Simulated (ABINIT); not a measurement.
## PbSe (Clausthalite): G0W0 in ABINIT against the wavefunction cutoff in GW

How does the gap of PbSe (Clausthalite) converge in the wavefunction cutoff in GW?

Program: ABINIT 10.8.3. Level of theory: PBE and many-body steps on it, plane waves. Results are calculated unless marked as measured.

### 1. Starting point

The structure is cubic, space group Fm-3m (No. 225). The conventional cell has a = 6.121 Å, b = 6.121 Å, c = 6.121 Å, α = 90.00°, β = 90.00°, γ = 90.00°. Nearest to Pb lie 6 Se at 3.06 Å. Se has 6 Pb at 3.06 Å nearest. Farther neighbours and most contacts between anions are not listed.

As a file:

```cif
data_structure
_symmetry_space_group_name_H-M 'Fm-3m'
_symmetry_Int_Tables_number 225
_cell_length_a 6.1213
_cell_length_b 6.1213
_cell_length_c 6.1213
_cell_angle_alpha 90.000
_cell_angle_beta 90.000
_cell_angle_gamma 90.000
_cell_volume 229.37
loop_
_atom_site_label
_atom_site_type_symbol
_atom_site_symmetry_multiplicity
_atom_site_Wyckoff_symbol
_atom_site_fract_x
_atom_site_fract_y
_atom_site_fract_z
_atom_site_occupancy
Pb1 Pb 4 a 0.00000 0.00000 0.00000 1
Se1 Se 4 b 0.50000 0.00000 0.00000 1
```

The cell and positions come from the Crystallography Open Database and are kept as given unless a step says otherwise. Spin-orbit coupling is left out unless a step names it.

### 2. Screening, 4×4×4 mesh, 145 bands, screening to 195.9 eV

This step: ABINIT 10.8.3; RPA screening on PBE, plane waves, norm-conserving pseudopotentials.

The RPA dielectric matrix is built and inverted for each q.

Contents of run.abi:

```
acell 3*1.0 Angstrom
rprim 
  -0.000000000000 3.060650000000 3.060650000000
  3.060650000000 0.000000000000 3.060650000000
  3.060650000000 3.060650000000 -0.000000000000
ntypat 2
znucl 82 34
natom 2
typat 1 2
xred 
  0.000000000000 0.000000000000 0.000000000000
  0.500000000000 0.500000000000 0.500000000000
pp_dirpath "pseudos"
pseudos "Pb.upf, Se.upf"
ecut 39
ngkpt 4 4 4
nshiftk 1
shiftk 0 0 0
kptopt 1
chksymbreak 0
istwfk *1
occopt 1
irdwfk 1
optdriver 3
nband 145
ecuteps 7.2
inclvkb 2
awtr 1
symchi 1
ecutwfn 11.7
indata_prefix "in"
outdata_prefix "out"
tmpdata_prefix "tmp"
```

The run is started by

```
OMP_NUM_THREADS=1 mpirun -n 8 abinit run.abi > log
```

The log of the run:

```text
.Version 10.8.3 of ABINIT. v10.8.2 released Aug 2026.

 Symmetries : space group Fm -3 m (#225); Bravais cF (face-center cubic)
[... echo of the input left out ...]
== DATASET  1 ==================================================================
-   mpi_nproc: 8, omp_nthreads: 1 (-1 if OMP is not activated)

--- !DatasetInfo
iteration_state: {dtset: 1, }
dimensions: {natom: 2, nkpt: 8, mband: 145, nsppol: 1, nspinor: 1, nspden: 1, mpw: 754, }
cutoff_energies: {ecut:  11.7, pawecutdg:  -1.0, }
electrons: {nelect:   3.00000000E+01, charge:   0.00000000E+00, occopt:   1.00000000E+00, tsmear:   1.00000000E-02, }

 SCREENING: Calculation of the susceptibility and dielectric matrices

 Based on a program developped by R.W. Godby, V. Olevano, G. Onida, and L. Reining.
 Incorporated in ABINIT by V. Olevano, G.-M. Rignanese, and M. Torrent.
.Using double precision arithmetic ; gwpc =  8

[... cell and pseudopotentials left out ...]
--------------------------------------------------------------------------------

 ==== K-mesh for the wavefunctions ====
 Number of points in the irreducible wedge :     8
[... list of points left out ...]
 Together with 48 symmetry operations and time-reversal symmetry
 yields    64 points in the full Brillouin Zone.

 ==== Q-mesh for the screening function ====
 Number of points in the irreducible wedge :     8
[... list of points left out ...]
 Together with 48 symmetry operations and time-reversal symmetry
 yields    64 points in the full Brillouin Zone.

 setmesh: FFT mesh size selected  =    24x   24x   24
          total number of points  =        13824

 vcoul_init : cutoff-mode = AUXILIARY_FUNCTION
 q-points for optical limit:   1
     1)      0.000010    0.000020    0.000030

- screening: taking advantage of time-reversal symmetry
- Maximum band index for partially occupied states nbvw = 15
- Remaining bands to be divided among processors   nbcw = 130
- Number of bands treated by each node ~16

 Number of electrons calculated from density =   28.2856; Expected =   30.0000
 average of density, n =  0.073097
 r_s =    1.4837
 omega_plasma =   26.0798 [eV]

 calculating chi0 at frequencies [eV] :
  1    0.000000E+00    0.000000E+00
  2    0.000000E+00    2.607982E+01

--------------------------------------------------------------------------------
  q-point number  1        q = ( 0.000000, 0.000000, 0.000000) [r.l.u.]
--------------------------------------------------------------------------------
[... chi0 elements left out ...]
 For q-point:  0.000010 0.000020 0.000030
  dielectric constant = 104.2379
  dielectric constant without local fields = 114.3126

  Average fulfillment of the sum rule on Im[epsilon] for q-point    1 :     93.74  [%]
[... wings left out ...]
  q-point number  2        q = ( 0.250000, 0.000000, 0.000000) [r.l.u.]
--------------------------------------------------------------------------------
[... chi0 elements left out ...]
  Average fulfillment of the sum rule on Im[epsilon] for q-point    2 :    198.49  [%]

 [... 6 further q-points ...]
```

It took 36 s on 8 MPI ranks of Intel Xeon Platinum 8259CL at 2.50GHz (Skylake/Cascade Lake), shared host; peak memory 1.1 GiB; 4.7 min of CPU time.

Numbers from this step:

```yaml
eps_infinity_with_local_fields_on_this_mesh_along_the_program_s_q_direction: 104.2
the_same_without_local_fields: 114.3
plasma_frequency: 26.08 eV
plane_waves_in_the_screening_matrix: 339
```

Local fields lower ε∞ by 9 %. The value itself is an artefact of the mesh, where one narrow direct gap carries too much weight.

### 3. 11.7 Ha

This step: G0W0 on PBE, plane waves, norm-conserving pseudopotentials.

Edit run.abi of step 2 so:

```diff
@@ -23,8 +23,17 @@
 irdwfk 1
-optdriver 3
+optdriver 4
 nband 145
+gwcalctyp 0
+ecutsigx 11.7
+symsigma 1
+nkptgw 2
+kptgw 
+  0.5000000000 0.0000000000 0.0000000000
+  0.0000000000 0.0000000000 0.0000000000
+bdgw 
+  13 18
+  13 18
 ecuteps 7.2
-inclvkb 2
-awtr 1
-symchi 1
+irdscr 1
+ppmodel 1
 ecutwfn 11.7
```

The log of the run:

```text
.Version 10.8.3 of ABINIT. v10.8.2 released Aug 2026.

 Symmetries : space group Fm -3 m (#225); Bravais cF (face-center cubic)
[... echo of the input left out ...]
== DATASET  1 ==================================================================
-   mpi_nproc: 8, omp_nthreads: 1 (-1 if OMP is not activated)

--- !DatasetInfo
iteration_state: {dtset: 1, }
dimensions: {natom: 2, nkpt: 8, mband: 145, nsppol: 1, nspinor: 1, nspden: 1, mpw: 754, }
cutoff_energies: {ecut:  11.7, pawecutdg:  -1.0, }
electrons: {nelect:   3.00000000E+01, charge:   0.00000000E+00, occopt:   1.00000000E+00, tsmear:   1.00000000E-02, }

 SIGMA: Calculation of the GW corrections

 Based on a program developped by R.W. Godby, V. Olevano, G. Onida, and L. Reining.
 Incorporated in ABINIT by V. Olevano, G.-M. Rignanese, and M. Torrent.
.Using double precision arithmetic ; gwpc =  8

[... cell and pseudopotentials left out ...]
--------------------------------------------------------------------------------

 ==== K-mesh for the wavefunctions ====
 Number of points in the irreducible wedge :     8
[... list of points left out ...]
 Together with 48 symmetry operations and time-reversal symmetry
 yields    64 points in the full Brillouin Zone.

 ==== Q-mesh for screening function ====
 Number of points in the irreducible wedge :     8
[... list of points left out ...]
 Together with 48 symmetry operations and time-reversal symmetry
 yields    64 points in the full Brillouin Zone.

 vcoul_init : cutoff-mode = AUXILIARY_FUNCTION
 q-points for optical limit:   1
     1)      0.000010    0.000020    0.000030
 setmesh: FFT mesh size selected  =    25x   25x   25
          total number of points  =        15625

 Number of electrons calculated from density =   28.2856; Expected =   30.0000
 average of density, n =  0.073097
 r_s =    1.4837
 omega_plasma =   26.0798 [eV]

 === KS Band Gaps ===
  >>>> For spin  1
   Minimum direct gap =   0.2973 [eV], located at k-point      :   0.5000  0.0000  0.0000
   Fundamental gap    =   0.2973 [eV], Top of valence bands at :   0.5000  0.0000  0.0000
                                       Bottom of conduction at :   0.5000  0.0000  0.0000
 SIGMA fundamental parameters:
 PLASMON POLE MODEL  1
 number of plane-waves for SigmaX                  725
 number of plane-waves for SigmaC and W            339
 number of plane-waves for wavefunctions           725
 number of bands                                   145
 number of independent spin polarizations            1
 number of spinorial components                      1
 number of k-points in IBZ                           8
 number of q-points in IBZ                           8
 number of symmetry operations                      48
 number of k-points in BZ                           64
 number of q-points in BZ                           64
 number of frequencies for dSigma/dE                 9
 frequency step for dSigma/dE [eV]                0.25
 number of omega for Sigma on real axis              0
 max omega for Sigma on real axis  [eV]           0.00
 zcut for avoiding poles [eV]                     0.10

 EPSILON^-1 parameters (SCR file):
 dimension of the eps^-1 matrix on file            339
 dimension of the eps^-1 matrix used               339
 number of plane-waves for wavefunctions           725
 number of bands                                   145
 number of q-points in IBZ                           8
 number of frequencies                               2
 number of real frequencies                          1
 number of imag frequencies                          1

 matrix elements of self-energy operator (all in [eV])

 Perturbative Calculation

--- !SelfEnergy_ee
iteration_state: {dtset: 1, }
kpoint     : [   0.500,    0.000,    0.000, ]
spin       : 1
KS_gap     :    0.297
QP_gap     :    0.662
Delta_QP_KS:    0.364
data: !SigmaeeData |
     Band     E0 <VxcDFT>   SigX SigC(E0)      Z dSigC/dE  Sig(E)    E-E0       E
       13   2.816 -13.600 -16.522   2.121   0.782  -0.278 -14.227  -0.627   2.189
       14   2.816 -13.600 -16.522   2.121   0.782  -0.278 -14.227  -0.627   2.189
       15   4.283 -13.996 -15.791   0.964   0.793  -0.261 -14.655  -0.658   3.625
       16   4.580 -10.143  -7.392  -3.114   0.809  -0.237 -10.437  -0.294   4.286
       17   5.984 -10.200  -7.409  -3.203   0.807  -0.239 -10.533  -0.333   5.651
       18   5.984 -10.200  -7.409  -3.203   0.807  -0.239 -10.533  -0.333   5.651

--- !SelfEnergy_ee
iteration_state: {dtset: 1, }
kpoint     : [   0.000,    0.000,    0.000, ]
spin       : 1
KS_gap     :    6.584
QP_gap     :    7.012
Delta_QP_KS:    0.429
data: !SigmaeeData |
     Band     E0 <VxcDFT>   SigX SigC(E0)      Z dSigC/dE  Sig(E)    E-E0       E
[...]
16   8.998 -11.386  -7.669  -4.157   0.789  -0.267 -11.734  -0.347   8.651
       17   8.998 -11.386  -7.669  -4.157   0.789  -0.267 -11.734  -0.347   8.651
       18   8.998 -11.386  -7.669  -4.157   0.789  -0.267 -11.734  -0.347   8.651

== END DATASET(S) ==============================================================
================================================================================

 -outvars: echo values of variables after computation  --------
           etotal      0.0000000000E+00
            nband         145
             nkpt           8
          spgroup         225
 [... the other variables as echoed above ...]

 Calculation completed.
```

Wall time 19 s (8 MPI ranks); peak memory 1.3 GiB.

Numbers from this step:

* G0W0 gap on the points computed: 0.6610 eV
* starting gap on the mesh: 0.2973 eV
* k of the valence top: 0.5, 0, 0
* k of the conduction bottom: 0.5, 0, 0
* Z at the valence top: 0.793
* Z at the conduction bottom: 0.809
* least direct G0W0 gap on the computed points: 0.6610 eV

### 4. Screening, 4×4×4 mesh, 145 bands, screening to 195.9 eV

This step: RPA screening on PBE, plane waves, norm-conserving pseudopotentials.

Edit run.abi of step 3 so:

```diff
@@ -23,18 +23,9 @@
 irdwfk 1
-optdriver 4
+optdriver 3
 nband 145
-gwcalctyp 0
-ecutsigx 11.7
-symsigma 1
-nkptgw 2
-kptgw 
-  0.5000000000 0.0000000000 0.0000000000
-  0.0000000000 0.0000000000 0.0000000000
-bdgw 
-  13 18
-  13 18
 ecuteps 7.2
-irdscr 1
-ppmodel 1
-ecutwfn 11.7
+inclvkb 2
+awtr 1
+symchi 1
+ecutwfn 19.5
 indata_prefix "in"
```

The log of the run:

```text
.Version 10.8.3 of ABINIT. v10.8.2 released Aug 2026.

 Symmetries : space group Fm -3 m (#225); Bravais cF (face-center cubic)
[... echo of the input left out ...]
== DATASET  1 ==================================================================
-   mpi_nproc: 8, omp_nthreads: 1 (-1 if OMP is not activated)

--- !DatasetInfo
iteration_state: {dtset: 1, }
dimensions: {natom: 2, nkpt: 8, mband: 145, nsppol: 1, nspinor: 1, nspden: 1, mpw: 1639, }
cutoff_energies: {ecut:  19.5, pawecutdg:  -1.0, }
electrons: {nelect:   3.00000000E+01, charge:   0.00000000E+00, occopt:   1.00000000E+00, tsmear:   1.00000000E-02, }

 SCREENING: Calculation of the susceptibility and dielectric matrices

 Based on a program developped by R.W. Godby, V. Olevano, G. Onida, and L. Reining.
 Incorporated in ABINIT by V. Olevano, G.-M. Rignanese, and M. Torrent.
.Using double precision arithmetic ; gwpc =  8

[... cell and pseudopotentials left out ...]
--------------------------------------------------------------------------------

 ==== K-mesh for the wavefunctions ====
 Number of points in the irreducible wedge :     8
[... list of points left out ...]
 Together with 48 symmetry operations and time-reversal symmetry
 yields    64 points in the full Brillouin Zone.

 ==== Q-mesh for the screening function ====
 Number of points in the irreducible wedge :     8
[... list of points left out ...]
 Together with 48 symmetry operations and time-reversal symmetry
 yields    64 points in the full Brillouin Zone.

 setmesh: FFT mesh size selected  =    27x   27x   27
          total number of points  =        19683

 vcoul_init : cutoff-mode = AUXILIARY_FUNCTION
 q-points for optical limit:   1
     1)      0.000010    0.000020    0.000030

- screening: taking advantage of time-reversal symmetry
- Maximum band index for partially occupied states nbvw = 15
- Remaining bands to be divided among processors   nbcw = 130
- Number of bands treated by each node ~16

 Number of electrons calculated from density =   29.8473; Expected =   30.0000
 average of density, n =  0.077132
 r_s =    1.4573
 omega_plasma =   26.7901 [eV]

 calculating chi0 at frequencies [eV] :
  1    0.000000E+00    0.000000E+00
  2    0.000000E+00    2.679010E+01

--------------------------------------------------------------------------------
  q-point number  1        q = ( 0.000000, 0.000000, 0.000000) [r.l.u.]
--------------------------------------------------------------------------------
[... chi0 elements left out ...]
 For q-point:  0.000010 0.000020 0.000030
  dielectric constant = 103.5870
  dielectric constant without local fields = 113.5666

  Average fulfillment of the sum rule on Im[epsilon] for q-point    1 :     86.33  [%]
[... wings left out ...]
  q-point number  2        q = ( 0.250000, 0.000000, 0.000000) [r.l.u.]
--------------------------------------------------------------------------------
[... chi0 elements left out ...]
  Average fulfillment of the sum rule on Im[epsilon] for q-point    2 :    111.80  [%]

 [... 6 further q-points ...]
```

Wall time 40 s (8 MPI ranks); peak memory 1.3 GiB.

Numbers from this step:

- ε∞ with local fields, on this mesh, along the program's q direction: 103.6
- the same without local fields: 113.6
- plasma frequency: 26.79 eV
- plane waves in the screening matrix: 339

### 5. 19.5 Ha

The self-energy is evaluated for the states that the input lists, and the levels follow from it, in one-shot runs by the linearised quasiparticle equation.

This step: G0W0 on PBE, plane waves, norm-conserving pseudopotentials.

Edit run.abi of step 4 so:

```diff
@@ -23,8 +23,17 @@
 irdwfk 1
-optdriver 3
+optdriver 4
 nband 145
+gwcalctyp 0
+ecutsigx 19.5
+symsigma 1
+nkptgw 2
+kptgw 
+  0.5000000000 0.0000000000 0.0000000000
+  0.0000000000 0.0000000000 0.0000000000
+bdgw 
+  13 18
+  13 18
 ecuteps 7.2
-inclvkb 2
-awtr 1
-symchi 1
+irdscr 1
+ppmodel 1
 ecutwfn 19.5
```

The log of the run:

```text
.Version 10.8.3 of ABINIT. v10.8.2 released Aug 2026.

 Symmetries : space group Fm -3 m (#225); Bravais cF (face-center cubic)
[... echo of the input left out ...]
== DATASET  1 ==================================================================
-   mpi_nproc: 8, omp_nthreads: 1 (-1 if OMP is not activated)

--- !DatasetInfo
iteration_state: {dtset: 1, }
dimensions: {natom: 2, nkpt: 8, mband: 145, nsppol: 1, nspinor: 1, nspden: 1, mpw: 1639, }
cutoff_energies: {ecut:  19.5, pawecutdg:  -1.0, }
electrons: {nelect:   3.00000000E+01, charge:   0.00000000E+00, occopt:   1.00000000E+00, tsmear:   1.00000000E-02, }

 SIGMA: Calculation of the GW corrections

 Based on a program developped by R.W. Godby, V. Olevano, G. Onida, and L. Reining.
 Incorporated in ABINIT by V. Olevano, G.-M. Rignanese, and M. Torrent.
.Using double precision arithmetic ; gwpc =  8

[... cell and pseudopotentials left out ...]
--------------------------------------------------------------------------------

 ==== K-mesh for the wavefunctions ====
 Number of points in the irreducible wedge :     8
[... list of points left out ...]
 Together with 48 symmetry operations and time-reversal symmetry
 yields    64 points in the full Brillouin Zone.

 ==== Q-mesh for screening function ====
 Number of points in the irreducible wedge :     8
[... list of points left out ...]
 Together with 48 symmetry operations and time-reversal symmetry
 yields    64 points in the full Brillouin Zone.

 vcoul_init : cutoff-mode = AUXILIARY_FUNCTION
 q-points for optical limit:   1
     1)      0.000010    0.000020    0.000030
 setmesh: FFT mesh size selected  =    36x   36x   36
          total number of points  =        46656

 Number of electrons calculated from density =   29.8473; Expected =   30.0000
[...]
number of omega for Sigma on real axis              0
 max omega for Sigma on real axis  [eV]           0.00
 zcut for avoiding poles [eV]                     0.10

 EPSILON^-1 parameters (SCR file):
 dimension of the eps^-1 matrix on file            339
 dimension of the eps^-1 matrix used               339
 number of plane-waves for wavefunctions          1639
 number of bands                                   145
 number of q-points in IBZ                           8
 number of frequencies                               2
 number of real frequencies                          1
 number of imag frequencies                          1

 matrix elements of self-energy operator (all in [eV])

 Perturbative Calculation

--- !SelfEnergy_ee
iteration_state: {dtset: 1, }
kpoint     : [   0.500,    0.000,    0.000, ]
spin       : 1
KS_gap     :    0.297
QP_gap     :    0.721
Delta_QP_KS:    0.424
data: !SigmaeeData |
     Band     E0 <VxcDFT>   SigX SigC(E0)      Z dSigC/dE  Sig(E)    E-E0       E
       13   2.816 -13.300 -16.569   2.105   0.780  -0.282 -14.208  -0.908   1.908
       14   2.816 -13.300 -16.569   2.105   0.780  -0.282 -14.208  -0.908   1.908
       15   4.283 -13.773 -15.802   0.953   0.791  -0.264 -14.624  -0.852   3.431
[...]
--- !SelfEnergy_ee
iteration_state: {dtset: 1, }
kpoint     : [   0.000,    0.000,    0.000, ]
spin       : 1
KS_gap     :    6.584
QP_gap     :    7.171
Delta_QP_KS:    0.587
data: !SigmaeeData |
     Band     E0 <VxcDFT>   SigX SigC(E0)      Z dSigC/dE  Sig(E)    E-E0       E
[...]
17   8.998 -11.288  -7.667  -4.172   0.785  -0.274 -11.720  -0.432   8.566
       18   8.998 -11.288  -7.667  -4.172   0.785  -0.274 -11.720  -0.432   8.566

== END DATASET(S) ==============================================================
================================================================================

 -outvars: echo values of variables after computation  --------
           etotal      0.0000000000E+00
            nband         145
             nkpt           8
          spgroup         225
 [... the other variables as echoed above ...]

 Calculation completed.
```

Elapsed: 20 s, on 8 MPI ranks; peak memory 1.5 GiB.

Numbers from this step:

```yaml
g0w0_gap_on_the_points_computed: 0.7220 eV
starting_gap_on_the_mesh: 0.2973 eV
k_of_the_valence_top: 0.5, 0, 0
k_of_the_conduction_bottom: 0.5, 0, 0
z_at_the_valence_top: 0.791
z_at_the_conduction_bottom: 0.807
least_direct_g0w0_gap_on_the_computed_points: 0.7220 eV
```

The gap on the mesh goes from 0.30 eV to 0.72 eV, a correction of +0.42 eV.

[end of part 1 of 2]

[Paths, hosts, dates, memory and timing lines, banners, echoed tables and standing remarks are left out of the program output.]

[Logs are printed without paths, hosts, clocks, repeated set-up lines and the standing remarks that a program may print on its own settings, such as how far it seeks lower states.]

[Runs of the session that timed out or met a known fault of the program may be left out.]

[Hosts, paths, dates, database ids (printed as entryN), source tags and the programs' standing remarks are cut or masked in the printed files.]

[G0W0 gaps are taken among the corrected bands and points alone; a level outside them can change the order at an edge.]

[Where the unnamed code stands beside ABINIT at settings called matched, ABINIT's density can come from a denser mesh and the files from another edition; pairs whose starting gaps differed by over 0.03 eV were left out, so agreement reads better than it is.]
